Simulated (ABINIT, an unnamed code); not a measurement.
# BP (F-43m): Bethe-Salpeter spectra with ABINIT, part 3 of 3

Wanted: excitons and ε₂ of BP (F-43m), with cost.

ABINIT 10.8.3.22 (patched build) and the unnamed code; PBE and many-body steps on it, plane waves. Known limits of the many-body steps: not at the basis limit; bindings not settled in the k mesh.

So far. Step 6 (Beyond Tamm-Dancoff): The lowest state lies at 3.750 eV, 0.243 eV under the direct gap. Step 8 (Dielectric constant by perturbation theory): The field response gives a mean ε∞ of 9.15, which the model screening below takes as its input.

## Step 10: Empty states on the mesh, 6×6×6 mesh, 18 bands

This step: DFT, PBE, plane waves, norm-conserving pseudopotentials.

Contents of run.abi:

```
acell 3*1.0 Angstrom
rprim 
  0.000000000000 2.269000000000 2.269000000000
  2.269000000000 0.000000000000 2.269000000000
  2.269000000000 2.269000000000 0.000000000000
ntypat 2
znucl 5 15
natom 2
typat 1 2
xred 
  0.000000000000 0.000000000000 0.000000000000
  0.250000000000 0.250000000000 0.250000000000
pp_dirpath "pseudos"
pseudos "B.upf, P.upf"
ecut 34
ngkpt 6 6 6
nshiftk 1
shiftk 0.11 0.21 0.31
kptopt 3
chksymbreak 0
iscf -2
irdden 1
istwfk *1
nband 18
nbdbuf 4
tolwfr 1e-09
nstep 60
prtvol 0
indata_prefix "in"
outdata_prefix "out"
tmpdata_prefix "tmp"
```

Command:

```bash
$ abinit run.abi > log
```

Numbers of over 12 decimals in the logs are rounded to 6 here.

What it wrote:

```text
.Version 10.8.3.22 of ABINIT. v10.8.2 released Aug 2026.

 Symmetries : space group F-4 3 m (#216); Bravais cF (face-center cubic)
[... echo of the input left out ...]
== DATASET  1 ==================================================================
-   mpi_nproc: 1, omp_nthreads: -1 (-1 if OMP is not activated)

--- !DatasetInfo
iteration_state: {dtset: 1, }
dimensions: {natom: 2, nkpt: 216, mband: 18, nsppol: 1, nspinor: 1, nspden: 1, mpw: 1510, }
cutoff_energies: {ecut:  34.0, pawecutdg:  -1.0, }
[...]
-0.29980    0.25823    0.26111    0.26550    0.39148    0.39754    0.39924    0.54119
   0.69483    0.69823    0.70875    0.84483    0.84648    0.85731    1.06616    1.37327
   1.37470    1.38029
 prteigrs : prtvol=0 or 1, do not print more k-points.

== END DATASET(S) ==============================================================
================================================================================

 -outvars: echo values of variables after computation  --------
            nband          18
             nkpt         216
          spgroup         216
 [... the other variables as echoed above ...]

 Calculation completed.
```

This step gave:

| Quantity | Value |
| --- | --- |
| gap | 1.376 eV |
| k of the valence top | 0.0183, 0.035, 0.0517 |
| k of the conduction bottom | 0.0183, 0.3683, 0.385 |
| least direct gap | 3.428 eV |
| k points computed | 216 |
| lowest point of the top converged band, above the valence top | 16.10 eV |

On this mesh the gap is 1.376 eV.

## Step 11: Shifted k mesh (6×6×6)

This step: Bethe-Salpeter equation on PBE with a scissors shift, plane waves, norm-conserving pseudopotentials.

Edit run.abi of step 10 so:

```diff
@@ -20,10 +20,23 @@
 chksymbreak 0
-iscf -2
+istwfk *1
+occopt 1
+irdwfk 1
+optdriver 99
+bs_calctype 1
+mbpt_sciss 0.587 eV
+bs_loband 2
+nband 7
+bs_exchange_term 1
+bs_coulomb_term 21
+bs_coupling 0
+bs_algorithm 2
+bs_freq_mesh 0 10 0.1 eV
+zcut 0.15 eV
+ecuteps 3
+ecutwfn 17
+inclvkb 2
+mdf_epsinf 9.15
 irdden 1
-istwfk *1
-nband 18
-nbdbuf 4
-tolwfr 1e-09
-nstep 60
-prtvol 0
+bs_haydock_niter 300
+bs_haydock_tol -0.02 0
 indata_prefix "in"
```

Command:

```bash
$ abinit run.abi > log
```

What it wrote:

```text
.Version 10.8.3.22 of ABINIT. v10.8.2 released Aug 2026.

 Symmetries : space group F-4 3 m (#216); Bravais cF (face-center cubic)
[... echo of the input left out ...]
== DATASET  1 ==================================================================
-   mpi_nproc: 1, omp_nthreads: -1 (-1 if OMP is not activated)

--- !DatasetInfo
iteration_state: {dtset: 1, }
dimensions: {natom: 2, nkpt: 216, mband: 7, nsppol: 1, nspinor: 1, nspden: 1, mpw: 536, }
cutoff_energies: {ecut:  17.0, pawecutdg:  -1.0, }
[...]
0.1000   9.5355   0.0082   8.7468   0.0060   9.7782   0.0086
   0.2000   9.5437   0.0164   8.7527   0.0119   9.7868   0.0173
[...]
0.8000   9.7107   0.0686   8.8738   0.0494   9.9634   0.0725
   0.9000   9.7594   0.0783   8.9089   0.0562  10.0150   0.0827

== END DATASET(S) ==============================================================
================================================================================

 -outvars: echo values of variables after computation  --------
           etotal      0.0000000000E+00
            nband           7
             nkpt         216
          spgroup         216
 [... the other variables as echoed above ...]

 Calculation completed.
```

This step gave:

- direct gap of the transition levels: 4.015 eV
- transitions in the window: 1944
- Coulomb term of one mesh cell: 0.2605 eV

## Step 12: Empty states on the mesh, 8×8×8 mesh, 18 bands

This step: DFT, PBE, plane waves, norm-conserving pseudopotentials.

Contents of run.abi:

```
acell 3*1.0 Angstrom
rprim 
  0.000000000000 2.269000000000 2.269000000000
  2.269000000000 0.000000000000 2.269000000000
  2.269000000000 2.269000000000 0.000000000000
ntypat 2
znucl 5 15
natom 2
typat 1 2
xred 
  0.000000000000 0.000000000000 0.000000000000
  0.250000000000 0.250000000000 0.250000000000
pp_dirpath "pseudos"
pseudos "B.upf, P.upf"
ecut 34
ngkpt 8 8 8
nshiftk 1
shiftk 0.11 0.21 0.31
kptopt 3
chksymbreak 0
iscf -2
irdden 1
istwfk *1
nband 18
nbdbuf 4
tolwfr 1e-09
nstep 60
prtvol 0
indata_prefix "in"
outdata_prefix "out"
tmpdata_prefix "tmp"
```

Command:

```bash
$ abinit run.abi > log
```

What it wrote:

```text
.Version 10.8.3.22 of ABINIT. v10.8.2 released Aug 2026.

 Symmetries : space group F-4 3 m (#216); Bravais cF (face-center cubic)
[... echo of the input left out ...]
== DATASET  1 ==================================================================
-   mpi_nproc: 1, omp_nthreads: -1 (-1 if OMP is not activated)

--- !DatasetInfo
iteration_state: {dtset: 1, }
dimensions: {natom: 2, nkpt: 512, mband: 18, nsppol: 1, nspinor: 1, nspden: 1, mpw: 1516, }
cutoff_energies: {ecut:  34.0, pawecutdg:  -1.0, }
[...]
-0.30037    0.26193    0.26362    0.26616    0.39179    0.39526    0.39630    0.53957
   0.69296    0.70292    0.70915    0.84441    0.84534    0.85172    1.06270    1.37704
   1.37786    1.38097
 prteigrs : prtvol=0 or 1, do not print more k-points.

== END DATASET(S) ==============================================================
================================================================================

 -outvars: echo values of variables after computation  --------
            nband          18
             nkpt         512
          spgroup         216
 [... the other variables as echoed above ...]

 Calculation completed.
```

Numbers from this step:

| Quantity | Value |
| --- | --- |
| gap | 1.296 eV |
| k of the valence top | 0.0138, 0.0263, 0.0388 |
| k of the conduction bottom | 0.0138, 0.4013, 0.4138 |
| least direct gap | 3.419 eV |
| k points computed | 512 |
| lowest point of the top converged band, above the valence top | 15.93 eV |

On this mesh the gap is 1.296 eV.

## Step 13: Denser, shifted k mesh (8×8×8)

This step: Bethe-Salpeter equation on PBE with a scissors shift, plane waves, norm-conserving pseudopotentials.

Edit run.abi of step 12 so:

```diff
@@ -20,10 +20,23 @@
 chksymbreak 0
-iscf -2
+istwfk *1
+occopt 1
+irdwfk 1
+optdriver 99
+bs_calctype 1
+mbpt_sciss 0.587 eV
+bs_loband 2
+nband 7
+bs_exchange_term 1
+bs_coulomb_term 21
+bs_coupling 0
+bs_algorithm 2
+bs_freq_mesh 0 10 0.1 eV
+zcut 0.15 eV
+ecuteps 3
+ecutwfn 17
+inclvkb 2
+mdf_epsinf 9.15
 irdden 1
-istwfk *1
-nband 18
-nbdbuf 4
-tolwfr 1e-09
-nstep 60
-prtvol 0
+bs_haydock_niter 300
+bs_haydock_tol -0.02 0
 indata_prefix "in"
```

Command:

```bash
$ abinit run.abi > log
```

What it wrote:

```text
.Version 10.8.3.22 of ABINIT. v10.8.2 released Aug 2026.

 Symmetries : space group F-4 3 m (#216); Bravais cF (face-center cubic)
[... echo of the input left out ...]
== DATASET  1 ==================================================================
-   mpi_nproc: 1, omp_nthreads: -1 (-1 if OMP is not activated)

--- !DatasetInfo
iteration_state: {dtset: 1, }
dimensions: {natom: 2, nkpt: 512, mband: 7, nsppol: 1, nspinor: 1, nspden: 1, mpw: 537, }
cutoff_energies: {ecut:  17.0, pawecutdg:  -1.0, }
[...]
0.1000   9.1667   0.0076   8.4219   0.0056   9.3855   0.0080
   0.2000   9.1743   0.0152   8.4274   0.0111   9.3935   0.0160
[...]
0.8000   9.3296   0.0638   8.5404   0.0461   9.5565   0.0669
   0.9000   9.3749   0.0727   8.5732   0.0524   9.6041   0.0762

== END DATASET(S) ==============================================================
================================================================================

 -outvars: echo values of variables after computation  --------
           etotal      0.0000000000E+00
            nband           7
             nkpt         512
          spgroup         216
 [... the other variables as echoed above ...]

 Calculation completed.
```

This step gave:

```
direct gap of the transition levels : 4.005 eV
transitions in the window           : 4608
Coulomb term of one mesh cell       : 0.1953 eV
```

Mean over the three Cartesian directions of q; broadening 0.15 eV; transition window only. Limits: finite bands, cutoff and mesh; exciton not shown settled in the k mesh. Table of ε₂ by photon energy; read off at these points:

```
photon energy (eV)     BSE  no electron-hole interaction  Kohn-Sham, no shift
              0.00       0                             0                    0
              0.30  0.0240                        0.0167               0.0229
              0.50  0.0405                        0.0281               0.0386
              0.80  0.0667                        0.0460               0.0636
              1.10  0.0958                        0.0655               0.0915
              1.40   0.129                        0.0874                0.124
              1.60   0.155                         0.104                0.149
              1.90   0.202                         0.132                0.195
              2.20   0.262                         0.167                0.256
              2.40   0.313                         0.196                0.310
              2.70   0.418                         0.250                0.430
              3.00   0.582                         0.327                0.657
              3.20   0.760                         0.400                 1.01
              3.50    1.32                         0.582                 2.81
              3.80    3.72                          1.06                 3.69
              4.10    6.08                          2.90                 6.01
              4.30    7.95                          3.46                 7.19
              4.60    12.2                          5.16                 9.53
              4.90    16.1                          7.28                 10.6
              5.10    17.4                          9.09                 13.7
              5.40    25.2                          10.0                 22.2
              5.70    38.8                          14.0                 36.8
              5.80    41.3                          16.1                 39.6
              5.90    39.2                          18.7                 37.1
              6.20    23.3                          32.3                 16.5
              6.50    10.3                          36.4                 13.4
              6.80    9.17                          16.2                 12.0
              7.00    8.96                          14.0                 10.9
              7.30    7.64                          12.2                 10.5
              7.60    7.29                          10.9                 10.7
              7.80    7.41                          10.6                 9.67
              8.10    6.32                          10.9                 8.67
              8.40    5.52                          9.59                 7.20
              8.60    5.19                          8.51                 6.16
              8.90    3.96                          7.72                 5.10
              9.20    3.38                          6.10                 3.58
              9.50    2.38                          5.03                 2.84
              9.70    1.97                          3.98                 2.42
             10.00    1.69                          2.95                 1.87
```

## Step 14: Negative scissors

Contents of run.abi:

```
acell 3*1.0 Angstrom
rprim 
  0.000000000000 2.269000000000 2.269000000000
  2.269000000000 0.000000000000 2.269000000000
  2.269000000000 2.269000000000 0.000000000000
ntypat 2
znucl 5 15
natom 2
typat 1 2
xred 
  0.000000000000 0.000000000000 0.000000000000
  0.250000000000 0.250000000000 0.250000000000
pp_dirpath "pseudos"
pseudos "B.upf, P.upf"
ecut 34
ngkpt 6 6 6
nshiftk 1
shiftk 0 0 0
kptopt 1
chksymbreak 0
istwfk *1
occopt 1
irdwfk 1
optdriver 99
bs_calctype 1
mbpt_sciss -3.0 eV
bs_loband 3
nband 6
bs_exchange_term 1
bs_coulomb_term 11
bs_coupling 0
bs_algorithm 1
bs_freq_mesh 0 3 0.05 eV
zcut 0.15 eV
ecuteps 3.6
ecutwfn 17
inclvkb 2
irdscr 1
indata_prefix "in"
outdata_prefix "out"
tmpdata_prefix "tmp"
```

Command:

```bash
$ abinit run.abi > log
```

What it wrote:

```text
.Version 10.8.3.22 of ABINIT. v10.8.2 released Aug 2026.

 Symmetries : space group F-4 3 m (#216); Bravais cF (face-center cubic)
[... echo of the input left out ...]
== DATASET  1 ==================================================================
-   mpi_nproc: 1, omp_nthreads: -1 (-1 if OMP is not activated)

--- !DatasetInfo
iteration_state: {dtset: 1, }
dimensions: {natom: 2, nkpt: 16, mband: 6, nsppol: 1, nspinor: 1, nspden: 1, mpw: 544, }
cutoff_energies: {ecut:  17.0, pawecutdg:  -1.0, }
electrons: {nelect:   8.00000000E+00, charge:   0.00000000E+00, occopt:   1.00000000E+00, tsmear:   1.00000000E-02, }

 Exciton: Calculation of dielectric properties by solving the Bethe-Salpeter equation
 in frequency domain and reciprocal space on a transitions basis set.
 Based on a program developed by L. Reining, V. Olevano, F. Sottile,
 S. Albrecht, and G. Onida. Incorporated in ABINIT by M. Giantomassi.

.Using double precision arithmetic ; gwpc =  8

[... cell and pseudopotentials left out ...]
--------------------------------------------------------------------------------

 ==== K-mesh for the wavefunctions ====
 Number of points in the irreducible wedge :    16
[... list of points left out ...]
 Together with 24 symmetry operations and time-reversal symmetry
 yields   216 points in the full Brillouin Zone.

 ==== Q-mesh for the screening function ====
 Number of points in the irreducible wedge :    16
[... list of points left out ...]
 Together with 24 symmetry operations and time-reversal symmetry
 yields   216 points in the full Brillouin Zone.

 vcoul_init : cutoff-mode = AUXILIARY_FUNCTION
 q-points for optical limit:   1
     1)      0.000010    0.000020    0.000030
 setmesh: FFT mesh size selected  =    15x   15x   15
[...]
q = (  0.682423  0.000000  0.682423) [r.l.u.]
 q = (  0.682423  0.682423  0.000000) [r.l.u.]
 Number of electrons calculated from density =    7.9995; Expected =    8.0000
 average of density, n =  0.050738
 r_s =    1.6757
 omega_plasma =   21.7281 [eV]

. Writing resonant excitonic Hamiltonian on file out_BSR; file size=   0.01 [Gb].
 Direct diagonalization of the resonant excitonic Hamiltonian, Matrix size= 864
. Using LAPACK sequential version.
 Excitonic eigenvalues in eV up to n=   32
   0.15928   0.16085   0.16507   0.17003   0.92194   0.92216   0.92248   0.92430
   0.92477   0.92529   0.93346   0.93400   0.93424   0.93737   0.93756   0.93765
   1.42713   1.42742   1.42823   1.42858   1.43021   1.43105   1.43346   1.43367
   1.44360   1.44377   1.44400   1.44428   1.44448   1.44464   1.44581   1.44593

 First excitonic eigenvalue=    0.16 [eV]
 Last  excitonic eigenvalue=   11.33 [eV]

 GW  direct gap       0.00  0.00 [eV]
 EXC direct gap       0.16  0.00 [eV]
 EXC binding energy  -0.16  0.00 [eV]

 Excitonic eigenvalues up to the GW energy gap [eV]

 Macroscopic dielectric function:
 omega [eV] <KS_RPA_nlf>  <GW_RPA_nlf>  <BSE>
   0.0000   8.9561   0.0000  19.5875   0.0000  25.7239   0.0000
   0.0500   8.9568   0.0040  19.6061   0.1681  25.6135   1.0119
   0.1000   8.9588   0.0080  19.6613   0.3508  25.2030   1.9978
[...]
0.4000   8.9991   0.0325  19.3239   2.5398  23.8203   2.0101
   0.4500   9.0106   0.0367  18.8302   2.4785  24.3351   2.1352

 Writing KS-RPA macroscopic dielectric function without local fields to file: out_RPA_NLF_MDF
 Writing GW-RPA macroscopic dielectric function without local fields to file: out_GW_NLF_MDF
 Writing EXC Macroscopic dielectric function to file: out_EXC_MDF

== END DATASET(S) ==============================================================
================================================================================

 -outvars: echo values of variables after computation  --------
           etotal      0.0000000000E+00
            nband           6
             nkpt          16
          spgroup         216
 [... the other variables as echoed above ...]

 Calculation completed.
```

The run ended normally, though the input holds a fault or crude settings.

The fault put into this input: negative scissors.

## Step 15: The runs together

```
                                   run   mesh  transitions  broadening (eV)  direct gap (eV)  lowest state (eV)  binding (eV)  mesh cell's term (eV)  tallest peak (eV)  height
            triplet (no exchange term)  6×6×6         1944             0.15            3.993              3.733         0.261                  0.245                  -       -
                   beyond Tamm-Dancoff  6×6×6          864             0.15            3.993              3.750         0.243                  0.245               5.70    48.0
RPA with local fields (no direct term)  6×6×6         1944             0.15            3.993                  -             -                      -               6.40    48.9
                       model screening  6×6×6         1944             0.15            3.993                  -             -                  0.260               5.70    50.2
                shifted k mesh (6×6×6)  6×6×6         1944             0.15            4.015                  -             -                  0.260               5.80    41.3
        denser, shifted k mesh (8×8×8)  8×8×8         4608             0.15            4.005                  -             -                  0.195               5.80    41.3
```

## Step 16: Summary of results

```yaml
triplet_no_exchange_term: lowest state 3.733 eV (not settled in the k mesh)
beyond_tamm_dancoff: lowest state 3.750 eV (not settled in the k mesh)
rpa_with_local_fields_no_direct_term: tallest peak 6.4 eV
model_screening: tallest peak 5.7 eV
shifted_k_mesh_6x6x6: tallest peak 5.8 eV
denser_shifted_k_mesh_8x8x8: tallest peak 5.8 eV
```

What this shows: On the 6×6×6 mesh the lowest exciton lies at 3.733 eV, 0.261 eV below the direct gap; one cell of the mesh carries a screened Coulomb term of 0.25 eV, so this binding is not shown settled. The rigid shift leaves the direct gap −0.26 eV from the G0W0 value, so all exciton energies with it are off by about as much; bindings are little touched. Beyond Tamm-Dancoff, against «triplet (no exchange term)»: the lowest state moves by +0.017 eV (keys changed: bs_loband, nband, bs_exchange_term and bs_coupling). Shifted k mesh (6×6×6), against «model screening (6×6×6)»: the tallest peak goes from 5.70 eV to 5.80 eV (keys changed: shiftk, kptopt and ecuteps). Denser, shifted k mesh (8×8×8), against «shifted k mesh (6×6×6)»: the tallest peak stays (keys changed: ngkpt). For «beyond Tamm-Dancoff» the program prints the energy to 0.01 eV alone, so further digits and smaller shifts mean nothing. A rigid shift treats all transitions alike. In the G0W0 table the openings from the upper filled bands to the empty bands at the same k run from +0.85 to +0.96 eV (median +0.85), where the shift is +0.59 eV, so peaks stand off by such differences. Lines within a few meV of each other can be one level split by numerical noise, or distinct levels. Screening is static and electronic alone, and only transitions inside the band window count.

[Paths, hosts, dates, memory and timing lines, banners, echoed tables and standing remarks are left out of the program output.]

[Logs are printed without paths, hosts, clocks, repeated set-up lines and the standing remarks that a program may print on its own settings, such as how far it seeks lower states.]

[Runs of the session that timed out or met a known fault of the program may be left out.]

[Hosts, paths, dates, database ids (printed as entryN), source tags and the programs' standing remarks are cut or masked in the printed files.]

[G0W0 gaps are taken among the corrected bands and points alone; a level outside them can change the order at an edge.]

[Where the unnamed code stands beside ABINIT at settings called matched, ABINIT's density can come from a denser mesh and the files from another edition; pairs whose starting gaps differed by over 0.03 eV were left out, so agreement reads better than it is.]
